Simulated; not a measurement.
**GaN (P6_3mc): H_N, q = +3**

How does the lattice of GaN (P6_3mc) respond to H_N at charge +3, and which states lie at the filling edge? The model is a cell of 72 host atoms with 1 N taken out and 1 H put in.

Method: plane-wave PAW DFT, r2SCAN and PBEsol; relaxation and single points of a defect supercell at fixed charge in a uniform background.

### Step 1. The structure

The cell holds 72 atoms: 36 Ga, 35 N and 1 H. Cell: a = 9.550 Å, b = 9.550 Å, c = 10.368 Å, α = 90.0°, β = 90.0°, γ = 120.0°. It derives from GaN (space group P6_3mc). Nearest the centre at fractional (0.556, 0.444, 0.438): H35 at 0.00 Å, Ga26 at 1.95 Å, Ga58 at 1.95 Å, Ga34 at 1.95 Å, Ga33 at 1.95 Å, N28 at 3.18 Å, N32 at 3.18 Å, N60 at 3.18 Å. The cell carries charge +3.

Coordinates:

```xyz
72
Lattice="9.5498 0.0000 0.0000 -4.7749 8.2704 0.0000 0.0000 0.0000 10.3677" Properties=species:S:1:pos:R:3 pbc="T T T"
Ga    1.5916    0.9189    2.5873
Ga    0.0000    1.8379    5.1792
N     1.5916    0.9189    4.5405
N     0.0000    1.8379    1.9486
Ga    1.5916    0.9189    7.7711
Ga    0.0000    1.8379   10.3630
N     1.5916    0.9189    9.7243
N     0.0000    1.8379    7.1324
Ga    0.0000    3.6757    2.5873
Ga   -1.5916    4.5947    5.1792
N     0.0000    3.6757    4.5405
N    -1.5916    4.5947    1.9486
Ga    0.0000    3.6757    7.7711
Ga   -1.5916    4.5947   10.3630
N     0.0000    3.6757    9.7243
N    -1.5916    4.5947    7.1324
Ga   -1.5916    6.4325    2.5873
Ga   -3.1833    7.3515    5.1792
N    -1.5916    6.4325    4.5405
N    -3.1833    7.3515    1.9486
Ga   -1.5916    6.4325    7.7711
Ga   -3.1833    7.3515   10.3630
N    -1.5916    6.4325    9.7243
N    -3.1833    7.3515    7.1324
Ga    4.7749    0.9189    2.5873
Ga    3.1833    1.8379    5.1792
N     4.7749    0.9189    4.5405
N     3.1833    1.8379    1.9486
Ga    4.7749    0.9189    7.7711
Ga    3.1833    1.8379   10.3630
N     4.7749    0.9189    9.7243
N     3.1833    1.8379    7.1324
Ga    3.1833    3.6757    2.5873
Ga    1.5916    4.5947    5.1792
H     3.1833    3.6757    4.5405
N     1.5916    4.5947    1.9486
Ga    3.1833    3.6757    7.7711
Ga    1.5916    4.5947   10.3630
N     3.1833    3.6757    9.7243
N     1.5916    4.5947    7.1324
Ga    1.5916    6.4325    2.5873
Ga    0.0000    7.3515    5.1792
N     1.5916    6.4325    4.5405
N     0.0000    7.3515    1.9486
Ga    1.5916    6.4325    7.7711
Ga    0.0000    7.3515   10.3630
N     1.5916    6.4325    9.7243
N     0.0000    7.3515    7.1324
Ga    7.9582    0.9189    2.5873
Ga    6.3665    1.8379    5.1792
N     7.9582    0.9189    4.5405
N     6.3665    1.8379    1.9486
Ga    7.9582    0.9189    7.7711
Ga    6.3665    1.8379   10.3630
N     7.9582    0.9189    9.7243
N     6.3665    1.8379    7.1324
Ga    6.3665    3.6757    2.5873
Ga    4.7749    4.5947    5.1792
N     6.3665    3.6757    4.5405
N     4.7749    4.5947    1.9486
Ga    6.3665    3.6757    7.7711
Ga    4.7749    4.5947   10.3630
N     6.3665    3.6757    9.7243
N     4.7749    4.5947    7.1324
Ga    4.7749    6.4325    2.5873
Ga    3.1833    7.3515    5.1792
N     4.7749    6.4325    4.5405
N     3.1833    7.3515    1.9486
Ga    4.7749    6.4325    7.7711
Ga    3.1833    7.3515   10.3630
N     4.7749    6.4325    9.7243
N     3.1833    7.3515    7.1324
```

Known beforehand: the electronic dielectric constant, (5.83, 5.83, 6.02), and the static one, (10.10, 10.10, 11.19), computed on the host (DFPT, PBEsol, on the r2SCAN cell), and a cell off the functional's own equilibrium shifts the ionic part.

The cell's shortest repeat is 9.5 Å.

The run is spin-polarised, with the moment locked to 1 μB.

### Step 2. Geometry, r2SCAN

Each atom starts 0.05 Å or so off its site in a random direction: a symmetric start keeps its symmetry, and would miss off-centre moves and Jahn–Teller distortions. Forces are taken at one point at (¼, ¼, ¼). The cell holds 3 electrons fewer than the neutral one, with a uniform background that keeps it neutral on the whole. The electron count is odd, so at least one spin is unpaired; this run locks the moment at 1 μB.

The input, qp3_M1.relax/input.yaml:

```yaml
crystal:
  lattice:
    - [3.18327254, 0.0, 0.0]
    - [-1.59163627, 2.75679489, 0.0]
    - [0.0, 0.0, 5.18383161]
  atoms:
    - { symbol: Ga, position: [0.66666667, 0.33333333, 0.49910624] }
    - { symbol: Ga, position: [0.33333333, 0.66666667, 0.99910624] }
    - { symbol: "N", position: [0.66666667, 0.33333333, 0.87589376] }
    - { symbol: "N", position: [0.33333333, 0.66666667, 0.37589376] }
  supercell: [3, 3, 2]
  defects: [{ substitution: { at: 34, symbol: H } }]
total_charge: 3
basis:
  ecutwfc: 500
  xc_grid: 2
hamiltonian:
  xc: r2scan
  pseudopotentials: { kind: paw, paw: { folder: soft_1 } }
kpoints:
  mp_grid: { grid: [1, 1, 1], shift: [0.25, 0.25, 0.25] }
magnetization:
  spin_polarized: true
  initial_magnetization: 1
  spin_locking: { lock_magnetization: hard }
scf:
  occupations: { method: fixed }
  max_iter: 80
output:
  forces: true
  charged_corrections: { epsilon: [5.83, 5.83, 6.02], static_epsilon: [10.1, 10.1, 11.19] }
relax:
  f_tol: 0.02
  max_steps: 80
  random_displacement: { amplitude: 0.05, seed: 1450 }
checkpoint:
  write: "../qp3_M1.relax.run"
  compress: false
  write_wavefunctions: true
  write_every: 100000
```

Run with:

```console
dft run input.yaml --threads 4 --pin off --max-ram 15073MiB --backend cpu --events-out ev --progress --plain --runs-dir out
```

Numbers of over 12 decimals in the logs are rounded to 6 here.

The program printed:

```text
[... repeated set-up lines and file paths are left out, and long positions are rounded to six places ...]
Warning: This run holds its total moment fixed (magnetization.spin_locking.lock_magnetization: hard) and mixes its density by anderson or broyden (scf.mixing.algorithm, typed or taken by auto). [...]
Engine: dft, aarch64-unknown-linux-gnu
Pseudopotentials: kind: paw
Pseudopotential: Ga, paw, valence charge 13, recommended cutoff 500 eV (meta_gga), soft_1/Ga.paw
Pseudopotential: N, paw, valence charge 5, recommended cutoff 500 eV (meta_gga), soft_1/N.paw
Pseudopotential: H, paw, valence charge 1, recommended cutoff 500 eV (meta_gga), soft_1/H.paw
Functional definition: r2SCAN
  parameter k0 = 0.174
  parameter k1 = 0.065
  parameter a1 = 4.9479
  exchange = r2scan_x(k0 = k0, k1 = k1, a1 = a1)
  correlation = r2scan_c
Crystal: 72 atoms, lattice volume = 818.845 Å³
Basis set: ecut = 500 eV, 20899 PW (Γ), exchange–correlation on 144×144×160 points (8 copies of the dense FFT grid, shifted against one another)
Bands: 393, of which v1, the nominal top of the filled ones, is band 321 counted from 1 (320 counted from 0)
Symmetry: 1 space group operations
k-points: 1
Non-local potential: Ga, projectors of the file, l = 0: 2, l = 1: 2, l = 2: 3, l = 3: 1
Non-local potential: N, projectors of the file, l = 0: 2, l = 1: 2, l = 2: 1
Non-local potential: H, projectors of the file, l = 0: 2, l = 1: 1
PAW form: soft (Blöchl's): semilocal exchange-correlation on the pseudo side does not see the compensation charge
PAW frozen core: Ga, regenerated for the run's functional (the file was generated under x = pbe(κ = 0.804, μ = 0.219515), c = pbe(β = 0.066725))
PAW frozen core: N, regenerated for the run's functional (the file was generated under x = pbe(κ = 0.804, μ = 0.219515), c = pbe(β = 0.066725))
PAW one-centre angular grid: Ga, 590 points (default); XC on 160 Gauss nodes
PAW one-centre angular grid: N, 302 points (default); XC on 160 Gauss nodes
PAW one-centre angular grid: H, 302 points (default); XC on 160 Gauss nodes
Initial density: superposition of atomic densities (chi_scale 0.1, normalization cell, long waves kept (reshape's long-wave potential 0.24 eV rms))
Starting moments: Σ|m| = 1 μB on 72 of 72 sites
Initial wavefunctions: pseudopotential atomic-orbital guess
Functional: x = r2scan, c = r2scan; τ floored in thin density (d = 2e-4 eV/Å³)
SCF iter   1: F=—  HF=-150030.600517 eV  |F-HF|=—  |Δ(HF+E_count)|=         —  Δρ=6.43e-2 (↑6.36e-2 ↓6.43e-2)  dr2=9.69e1  dr2_τ=2.36e0  dr2_m=3.94e-2  M=1.000 μB ∫|m|=1.034 μB  β_m=1.20  ethr=3.10e-3  ⟨swp⟩=4.0  Hψ=2038  notcnv=0  defer=136
preconditioner: auto → Resta (q_TF=auto, 2.619 Å⁻¹)  ε∞=4.3  [insulator: Δε(μ)=0.033 eV  Ē_g=18.139 eV  n_scr=236 (ndim 8)  ℏωp=32.9 eV  f_vac=0.000  ε∞_Penn≈4.3]
spin=Collinear: Resta preconditioning applied to the charge; magnetization (m = ρ↑ − ρ↓) channel mixes plain (no charge-response kernel on spin).
SCF iter   2: F=—  HF=-150012.271239 eV  |F-HF|=—  |Δ(HF+E_count)|=    1.83e1  Δρ=4.08e-2 (↑4.08e-2 ↓4.03e-2)  dr2=3.50e1  dr2_τ=1.32e-1  dr2_m=1.10e-3  M=1.000 μB ∫|m|=1.220 μB  β_m=1.20  ethr=3.10e-3  ⟨swp⟩=2.0  Hψ=1483  notcnv=0  defer=138  κ⁻¹=1.0e0(r=1)
SCF iter   3: F=—  HF=-150008.012855 eV  |F-HF|=—  |Δ(HF+E_count)|=    4.26e0  Δρ=1.73e-2 (↑1.69e-2 ↓1.73e-2)  dr2=5.41e0  dr2_τ=3.04e-2  dr2_m=1.88e-3  M=1.000 μB ∫|m|=1.287 μB  β_m=1.20  ethr=3.10e-3  ⟨swp⟩=3.0  Hψ=1504  notcnv=0  defer=138  κ⁻¹=7.1e-2(r=2)
SCF iter   4: F=—  HF=-150007.484090 eV  |F-HF|=—  |Δ(HF+E_count)|=   5.29e-1  Δρ=8.98e-3 (↑8.98e-3 ↓8.83e-3)  dr2=1.61e0  dr2_τ=1.42e-2  dr2_m=5.01e-4  M=1.000 μB ∫|m|=1.250 μB  β_m=1.20  ethr=8.44e-4  ⟨swp⟩=2.0  Hψ=860  notcnv=0  defer=141  κ⁻¹=1.1e-2(r=3)
SCF iter   5: F=—  HF=-150007.358067 eV  |F-HF|=—  |Δ(HF+E_count)|=   1.26e-1  Δρ=2.88e-3 (↑2.88e-3 ↓2.67e-3)  dr2=1.16e-1  dr2_τ=6.66e-4  dr2_m=6.19e-4  M=1.000 μB ∫|m|=1.234 μB  β_m=1.20  ethr=2.51e-4  ⟨swp⟩=3.0  Hψ=1294  notcnv=0  defer=141  κ⁻¹=2.3e-4(r=4)
SCF iter   6: F=—  HF=-150007.417203 eV  |F-HF|=—  |Δ(HF+E_count)|=   5.91e-2  Δρ=2.01e-3 (↑1.65e-3 ↓2.01e-3)  dr2=4.92e-2  dr2_τ=2.24e-4  dr2_m=4.97e-4  M=1.000 μB ∫|m|=1.254 μB  β_m=1.20  ethr=1.81e-5  ⟨swp⟩=2.5  Hψ=1250  notcnv=0  defer=141  κ⁻¹=1.7e-4(r=5)
SCF iter   7: F=—  HF=-150007.440440 eV  |F-HF|=—  |Δ(HF+E_count)|=   2.32e-2  Δρ=5.95e-4 (↑5.95e-4 ↓5.81e-4)  dr2=8.39e-3  dr2_τ=5.75e-5  dr2_m=1.62e-4  M=1.000 μB ∫|m|=1.259 μB  β_m=1.20  ethr=7.67e-6  ⟨swp⟩=3.0  Hψ=1294  notcnv=0  defer=141  κ⁻¹=9.6e-5(r=6)
SCF iter   8: F=—  HF=-150007.440086 eV  |F-HF|=—  |Δ(HF+E_count)|=   3.54e-4  Δρ=2.17e-4 (↑2.17e-4 ↓1.81e-4)  dr2=5.50e-4  dr2_τ=1.44e-5  dr2_m=4.69e-5  M=1.000 μB ∫|m|=1.246 μB  β_m=1.20  ethr=1.31e-6  ⟨swp⟩=2.0  Hψ=1314  notcnv=0  defer=141  κ⁻¹=2.4e-5(r=7)
SCF iter   9: F=—  HF=-150007.440628 eV  |F-HF|=—  |Δ(HF+E_count)|=   5.42e-4  Δρ=1.57e-4 (↑1.42e-4 ↓1.57e-4)  dr2=2.53e-4  dr2_τ=3.35e-6  dr2_m=1.86e-5  M=1.000 μB ∫|m|=1.248 μB  β_m=1.20  ethr=8.58e-8  ⟨swp⟩=2.0  Hψ=1246  notcnv=0  defer=141  κ⁻¹=2.9e-6(r=8)
SCF iter  10: F=—  HF=-150007.441359 eV  |F-HF|=—  |Δ(HF+E_count)|=   7.31e-4  Δρ=1.28e-4 (↑9.17e-5 ↓1.28e-4)  dr2=1.57e-4  dr2_τ=1.35e-6  dr2_m=1.07e-5  M=1.000 μB ∫|m|=1.248 μB  β_m=1.20  ethr=3.94e-8  ⟨swp⟩=2.0  Hψ=1359  notcnv=0  defer=141  κ⁻¹=1.3e-6(r=8)
SCF iter  11: F=—  HF=-150007.441597 eV  |F-HF|=—  |Δ(HF+E_count)|=   2.38e-4  Δρ=1.04e-4 (↑6.56e-5 ↓1.04e-4)  dr2=1.06e-4  dr2_τ=7.92e-7  dr2_m=5.58e-6  M=1.000 μB ∫|m|=1.248 μB  β_m=1.20  ethr=2.44e-8  ⟨swp⟩=2.0  Hψ=1260  notcnv=0  defer=141  κ⁻¹=2.1e-6(r=8)
SCF iter  12: F=—  HF=-150007.441750 eV  |F-HF|=—  |Δ(HF+E_count)|=   1.54e-4  Δρ=4.82e-5 (↑4.10e-5 ↓4.82e-5)  dr2=2.73e-5  dr2_τ=2.51e-7  dr2_m=8.85e-7  M=1.000 μB ∫|m|=1.248 μB  β_m=1.20  ethr=1.65e-8  ⟨swp⟩=2.0  Hψ=1290  notcnv=0  defer=141  κ⁻¹=1.2e-6(r=8)
SCF iter  13: F=—  HF=-150007.441787 eV  |F-HF|=—  |Δ(HF+E_count)|=   3.70e-5  Δρ=1.61e-5 (↑1.61e-5 ↓1.57e-5)  dr2=4.14e-6  dr2_τ=4.03e-8  dr2_m=1.79e-7  M=1.000 μB ∫|m|=1.248 μB  β_m=1.20  ethr=1.56e-9  ⟨swp⟩=3.0  Hψ=2076  notcnv=0  κ⁻¹=7.7e-5(r=8)
SCF iter  14: F=—  HF=-150007.441792 eV  |F-HF|=—  |Δ(HF+E_count)|=   4.44e-6  Δρ=1.12e-5 (↑7.07e-6 ↓1.12e-5)  dr2=1.47e-6  dr2_τ=1.76e-8  dr2_m=1.70e-7  M=1.000 μB ∫|m|=1.248 μB  β_m=1.20  ethr=6.45e-10  ⟨swp⟩=3.0  Hψ=1927  notcnv=0  κ⁻¹=2.0e-5(r=8)
SCF iter  15: F=-150007.441793 eV  HF=-150007.441793 eV  |F-HF|=1.50e-7  |Δ(HF+E_count)|=   1.03e-6  Δρ=7.58e-6 (↑4.43e-6 ↓7.58e-6)  dr2=6.39e-7  dr2_τ=6.46e-9  dr2_m=5.99e-8  M=1.000 μB ∫|m|=1.248 μB  ethr=2.30e-10  ⟨swp⟩=2.5  Hψ=1514  notcnv=0
[...]
SCF iter   4: F=—  HF=-150010.159345 eV  |F-HF|=—  |Δ(HF+E_count)|=   3.18e-5  Δρ=4.88e-5 (↑4.74e-5 ↓4.88e-5)  dr2=7.31e-5  dr2_τ=1.75e-7  dr2_m=3.88e-8  M=1.000 μB ∫|m|=1.248 μB  β_m=1.20  ethr=1.20e-7  ⟨swp⟩=2.0  Hψ=1292  notcnv=0  defer=141  κ⁻¹=4.7e-3(r=3)
SCF iter   5: F=—  HF=-150010.159869 eV  |F-HF|=—  |Δ(HF+E_count)|=   5.25e-4  Δρ=3.30e-5 (↑3.30e-5 ↓3.08e-5)  dr2=2.40e-5  dr2_τ=4.29e-8  dr2_m=6.25e-8  M=1.000 μB ∫|m|=1.248 μB  β_m=1.20  ethr=1.14e-8  ⟨swp⟩=2.0  Hψ=1214  notcnv=0  defer=137  κ⁻¹=1.3e-3(r=4)
SCF iter   6: F=—  HF=-150010.159870 eV  |F-HF|=—  |Δ(HF+E_count)|=   6.34e-8  Δρ=1.32e-5 (↑1.11e-5 ↓1.32e-5)  dr2=4.15e-6  dr2_τ=1.91e-8  dr2_m=3.97e-8  M=1.000 μB ∫|m|=1.248 μB  β_m=1.20  ethr=3.75e-9  ⟨swp⟩=2.0  Hψ=1172  notcnv=0  defer=137  κ⁻¹=6.9e-4(r=5)
SCF iter   7: F=—  HF=-150010.159869 eV  |F-HF|=—  |Δ(HF+E_count)|=   8.06e-7  Δρ=4.60e-6 (↑3.58e-6 ↓4.60e-6)  dr2=3.19e-7  dr2_τ=2.80e-9  dr2_m=1.34e-8  M=1.000 μB ∫|m|=1.248 μB  β_m=1.20  ethr=6.47e-10  ⟨swp⟩=2.0  Hψ=1220  notcnv=0  defer=137  κ⁻¹=9.4e-5(r=6)
SCF iter   8: F=—  HF=-150010.159869 eV  |F-HF|=—  |Δ(HF+E_count)|=   5.53e-7  Δρ=3.14e-6 (↑3.14e-6 ↓2.87e-6)  dr2=1.58e-7  dr2_τ=9.42e-10  dr2_m=9.65e-10  M=1.000 μB ∫|m|=1.248 μB  β_m=1.20  ethr=1.56e-11  ⟨swp⟩=3.0  Hψ=2076  notcnv=0  κ⁻¹=1.9e-5(r=7)
SCF iter   9: F=—  HF=-150010.159870 eV  |F-HF|=—  |Δ(HF+E_count)|=   5.94e-7  Δρ=1.62e-6 (↑1.48e-6 ↓1.62e-6)  dr2=4.79e-8  dr2_τ=3.37e-10  dr2_m=7.19e-10  M=1.000 μB ∫|m|=1.248 μB  β_m=1.20  ethr=1.56e-11  ⟨swp⟩=3.0  Hψ=2076  notcnv=0  κ⁻¹=2.6e-6(r=8)
SCF iter  10: F=-150010.159870 eV  HF=-150010.159870 eV  |F-HF|=7.48e-9  |Δ(HF+E_count)|=   1.11e-7  Δρ=7.01e-7 (↑7.01e-7 ↓6.84e-7)  dr2=1.10e-8  dr2_τ=8.08e-11  dr2_m=1.35e-10  M=1.000 μB ∫|m|=1.248 μB  ethr=7.47e-12  ⟨swp⟩=3.0  Hψ=2076  notcnv=0
SCF 10 converged in 10 iterations: F = -150010.159870 eV  dr2 = 1.10e-8
relax step  10: F+E_penalty+E_count = -150010.15986996 eV  Δ(F+E_penalty+E_count) = -7.154e-4 eV  max|allowed force component| = 8.205e-3 eV/Å  Δτ_max = 0.0219 Å  (10 SCF iters, accepted)
NSCF: frozen V_eff on 1 k-points
the band table was solved once a step of the walk had ended and its energy, with any forces and stress, was formed, with the checks that follow a solve (2867 applications of the Hamiltonian). They found nothing against the state; [...]
iter 1 solved again at ethr=1.71e-12 eV; its pass at ethr=3.10e-3 eV (dr2=1.10e-8 eV) is discarded
SCF iter   1: F=—  HF=-150010.159870 eV  |F-HF|=—  |Δ(HF+E_count)|=         —  Δρ=7.01e-7 (↑7.01e-7 ↓6.84e-7)  dr2=1.10e-8  dr2_τ=8.07e-11  dr2_m=1.35e-10  M=1.000 μB ∫|m|=1.248 μB  β_m=1.20  ethr=1.71e-12  ⟨swp⟩=2.0  Hψ=2796  notcnv=0
SCF iter   2: F=-150010.159870 eV  HF=-150010.159870 eV  |F-HF|=5.12e-9  |Δ(HF+E_count)|=   3.67e-9  Δρ=5.34e-7 (↑5.22e-7 ↓5.34e-7)  dr2=6.69e-9  dr2_τ=3.12e-11  dr2_m=9.93e-12  M=1.000 μB ∫|m|=1.248 μB  ethr=1.71e-12  ⟨swp⟩=2.0  Hψ=1435  notcnv=0
SCF 11 converged in 2 iterations: F = -150010.159870 eV  dr2 = 6.69e-9
NSCF: frozen V_eff on 1 k-points
the band table was solved once a step of the walk had ended and its energy, with any forces and stress, was formed, with the checks that follow a solve (2207 applications of the Hamiltonian). They found nothing against the state; [...]
SCF converged after 2 iterations
Stability not checked: this state was not tested for a lower state beside it, because the mixer in use, unlike msr1, does not test its closes by its own steps (another_mixer; see scf.mixing.algorithm and scf.lower_state_search)
Magnetization: 1.0000 μB (321.0000 up, 320.0000 down)
Absolute magnetization: 1.2500 μB (∫|ρ↑−ρ↓|, with the PAW one-centre terms)
Spin contamination: 0.0014 ħ² per cell (⟨S²⟩ above its minimum at these occupations)
Per-site moments (μB) at R_I (Å): [(0.00144431, 0.798881), (0.000571829, 0.799609), (0.014259, 0.781408), [... 69 left out ...]
Free energy (F): -150010.159870 eV
Harris-Foulkes:  -150010.159870 eV  (|F-HF|=5.12e-9)
Internal energy: -150010.159870 eV  (E = F + TS)
E sigma→0 (E₀):  -150010.159870 eV
Fermi energy:    8.970295 (↑ 8.948882, ↓ 8.970295) eV
--- Per-component energies (eV) ---
  E_band       = -631.195537
  E_kinetic    = 8494.547469
  E_local      = -51549.951012  (includes V_loc(G=0)·N_el)
  E_nonlocal   = -1949.904310
  E_hartree    = 32636.308309
  E_xc         = -4089.928790
  E_vxc        = -4925.773977  (∫ρ·V_xc dr)
  E_paw        = -76951.897051  (= ΣΔE_a)
  E_vpaw       = -16240.717410  (= ΣTr[D̂ρ^β])
  E_aug_tail   = 0.000835  (compensation charges beyond the density's cutoff)
  E_vtau       = 267.986534  (kinetic-family band-sum trace: ∫τ·v_τ [+ j·A + Jᵃ·Aᵃ] dr)
  E_ewald      = -56574.790199
  E_core_change = -24.545120  (= ΣΔE_core)
  E_smearing   = -0.000000  (= −TS)
  E_closure    = -0.000000  (closes the sum)
  E_deformation_potential = 53.991994  (in the stress; not in F)
  Σ components = -150010.159870   (vs F -150010.159870, Δ=0.00e0)
--- Forces (eV/Å), atoms counted from 1 ---
  atom   1  Ga    -0.00185226     0.00001937    -0.00253378
  atom   2  Ga    -0.00283177     0.00272504     0.00152540
  [... 23 atoms left out ...]
  atom  26  Ga    -0.00187029    -0.00687533     0.00190505
  [... 1 atom left out ...]
  atom  28  N      0.00119379    -0.00134789     0.00197834
  [... 3 atoms left out ...]
  atom  32  N      0.00098668     0.00227508    -0.00327577
  atom  33  Ga    -0.00318819     0.00428414     0.00499133
  atom  34  Ga     0.00823298    -0.00420562    -0.00138121
  atom  35  H     -0.00487930    -0.00223732    -0.00254557
  atom  36  N      0.00006130     0.00030756    -0.00233057
  [... 21 atoms left out ...]
  atom  58  Ga    -0.00382401     0.00193724    -0.00266686
  [... 1 atom left out ...]
  atom  60  N      0.00165038     0.00039248    -0.00040578
  [... 3 atoms left out ...]
  atom  64  N      0.00009808     0.00047100     0.00111323
  [... 8 atoms left out ...]
  max |Σ_I F_I| component: 9.03e-3 eV/Å
--- Charged-cell corrections in eV (Makov–Payne, q = +3.000 e, ε = [10.100, 10.100, 11.190]) ---
  F (periodic)     = -150010.159870  (uncorrected; the corrections below are reported, never added to it)
  E_corr1          = +1.888893  (monopole, q²α_M/2ε̄L, of the cell on which ε is isotropic)
  F Makov-Payne    = -150008.270977  (F + E_corr1; no measured alignment; for a localised charge, not one spread in a band: unchecked)
  no potential alignment in this run, which stands beside a crystal: run the host's input off dft write-host-input, and read the two finished runs by dft place-levels (neither reads a slab, a wire or a sheet, whose cell leaves a vacuum)
--- Band table (eV) ---
  k-point 0 ↑: bands = ["-7.2724", "-7.1097", "-7.0440", "-7.0000", [... 385 left out ...] "18.4145", "18.4433", "18.5247", "18.7975"]
  k-point 0 ↓: bands = ["-7.2430", "-7.0808", "-7.0191", "-6.9696", [... 385 left out ...] "18.4391", "18.4606", "18.5453", "18.8123"]
--- Relaxed structure (10 steps of the walk, 9 accepted, 0 SCFs on fresh bases) ---
  F+E_penalty+E_count = -150010.15986996 eV   max|allowed force component| = 8.205e-3 eV/Å
  atoms:
    - { symbol: Ga, position: [0.220447, 0.110146, 0.249169] }
    - { symbol: Ga, position: [0.108861, 0.221545, 0.500928] }
    [... 23 atoms left out ...]
    - { symbol: Ga, position: [0.432700, 0.200548, 0.506672] }
    [... 1 atom left out ...]
    - { symbol: N, position: [0.443209, 0.220468, 0.188652] }
    [... 3 atoms left out ...]
    - { symbol: N, position: [0.444617, 0.222691, 0.688797] }
    - { symbol: Ga, position: [0.554874, 0.444289, 0.220303] }
    - { symbol: Ga, position: [0.436585, 0.562566, 0.504745] }
    - { symbol: H, position: [0.546628, 0.447955, 0.451267] }
    - { symbol: N, position: [0.443132, 0.556234, 0.188242] }
    [... 21 atoms left out ...]
    - { symbol: Ga, position: [0.802093, 0.568155, 0.507649] }
    [... 1 atom left out ...]
    - { symbol: N, position: [0.778826, 0.556193, 0.189062] }
    [... 3 atoms left out ...]
    - { symbol: N, position: [0.777143, 0.555017, 0.689213] }
    [... 8 atoms left out ...]
```

Wall time 11 min (4 threads of Arm Neoverse V2, shared host); peak memory 4.9 GiB.

Relaxation path:

```csv
step,energy less that of the first step (eV),largest force component (eV/Å)
1,0.0000,2.7934
2,-2.1344,1.1294
3,-2.6622,0.2439
4,-2.7070,0.0875
5,-2.7121,0.0871
6,-2.7136,0.0584
7,-2.7161,0.0286
8,-2.7174,0.0428
9,-2.7167,0.0486
10,-2.7181,0.0082
```

Relaxation step 9 was tried and not accepted.

The atoms that moved most (Å, from the sites as typed, ahead of the random displacement, the mean shift of all atoms taken out):

```csv
atom,dx,dy,dz,length
Ga33,-0.002,-0.001,-0.307,0.307
Ga58,0.176,0.105,0.080,0.220
Ga26,-0.005,-0.179,0.070,0.192
H35,-0.098,0.030,0.134,0.169
Ga34,-0.105,0.059,0.050,0.130
Ga38,-0.028,0.016,-0.032,0.046
Ga30,-0.006,-0.018,-0.031,0.036
Ga62,0.013,0.013,-0.028,0.033
```

The largest force component ends at 0.0082 eV/Å, within the tolerance of 0.02 eV/Å. The energy fell by 2.72 eV, counted from the randomly displaced start.

Neighbours of H35 at the end:

```csv
atom,distance (Å)
Ga34,1.939
Ga26,2.127
Ga58,2.193
Ga33,2.397
N40,3.007
N11,3.077
N32,3.090
N43,3.100
Ga37,3.110
N64,3.119
N3,3.158
```

(Continued in part 2 of 2.)

[Logs are printed without paths, hosts, clocks, repeated set-up lines and the standing remarks that a program may print on its own settings, such as how far it seeks lower states.]

[Hosts, paths, dates, database ids (printed as entryN), source tags and the programs' standing remarks are cut or masked in the printed files.]

[A defect's name tells the site on which it was built; relaxed atoms can leave that site.]

[For some hosts the program warned that the k-mesh of the response run may be too coarse for force constants and the static dielectric constant; such warnings are not shown here.]
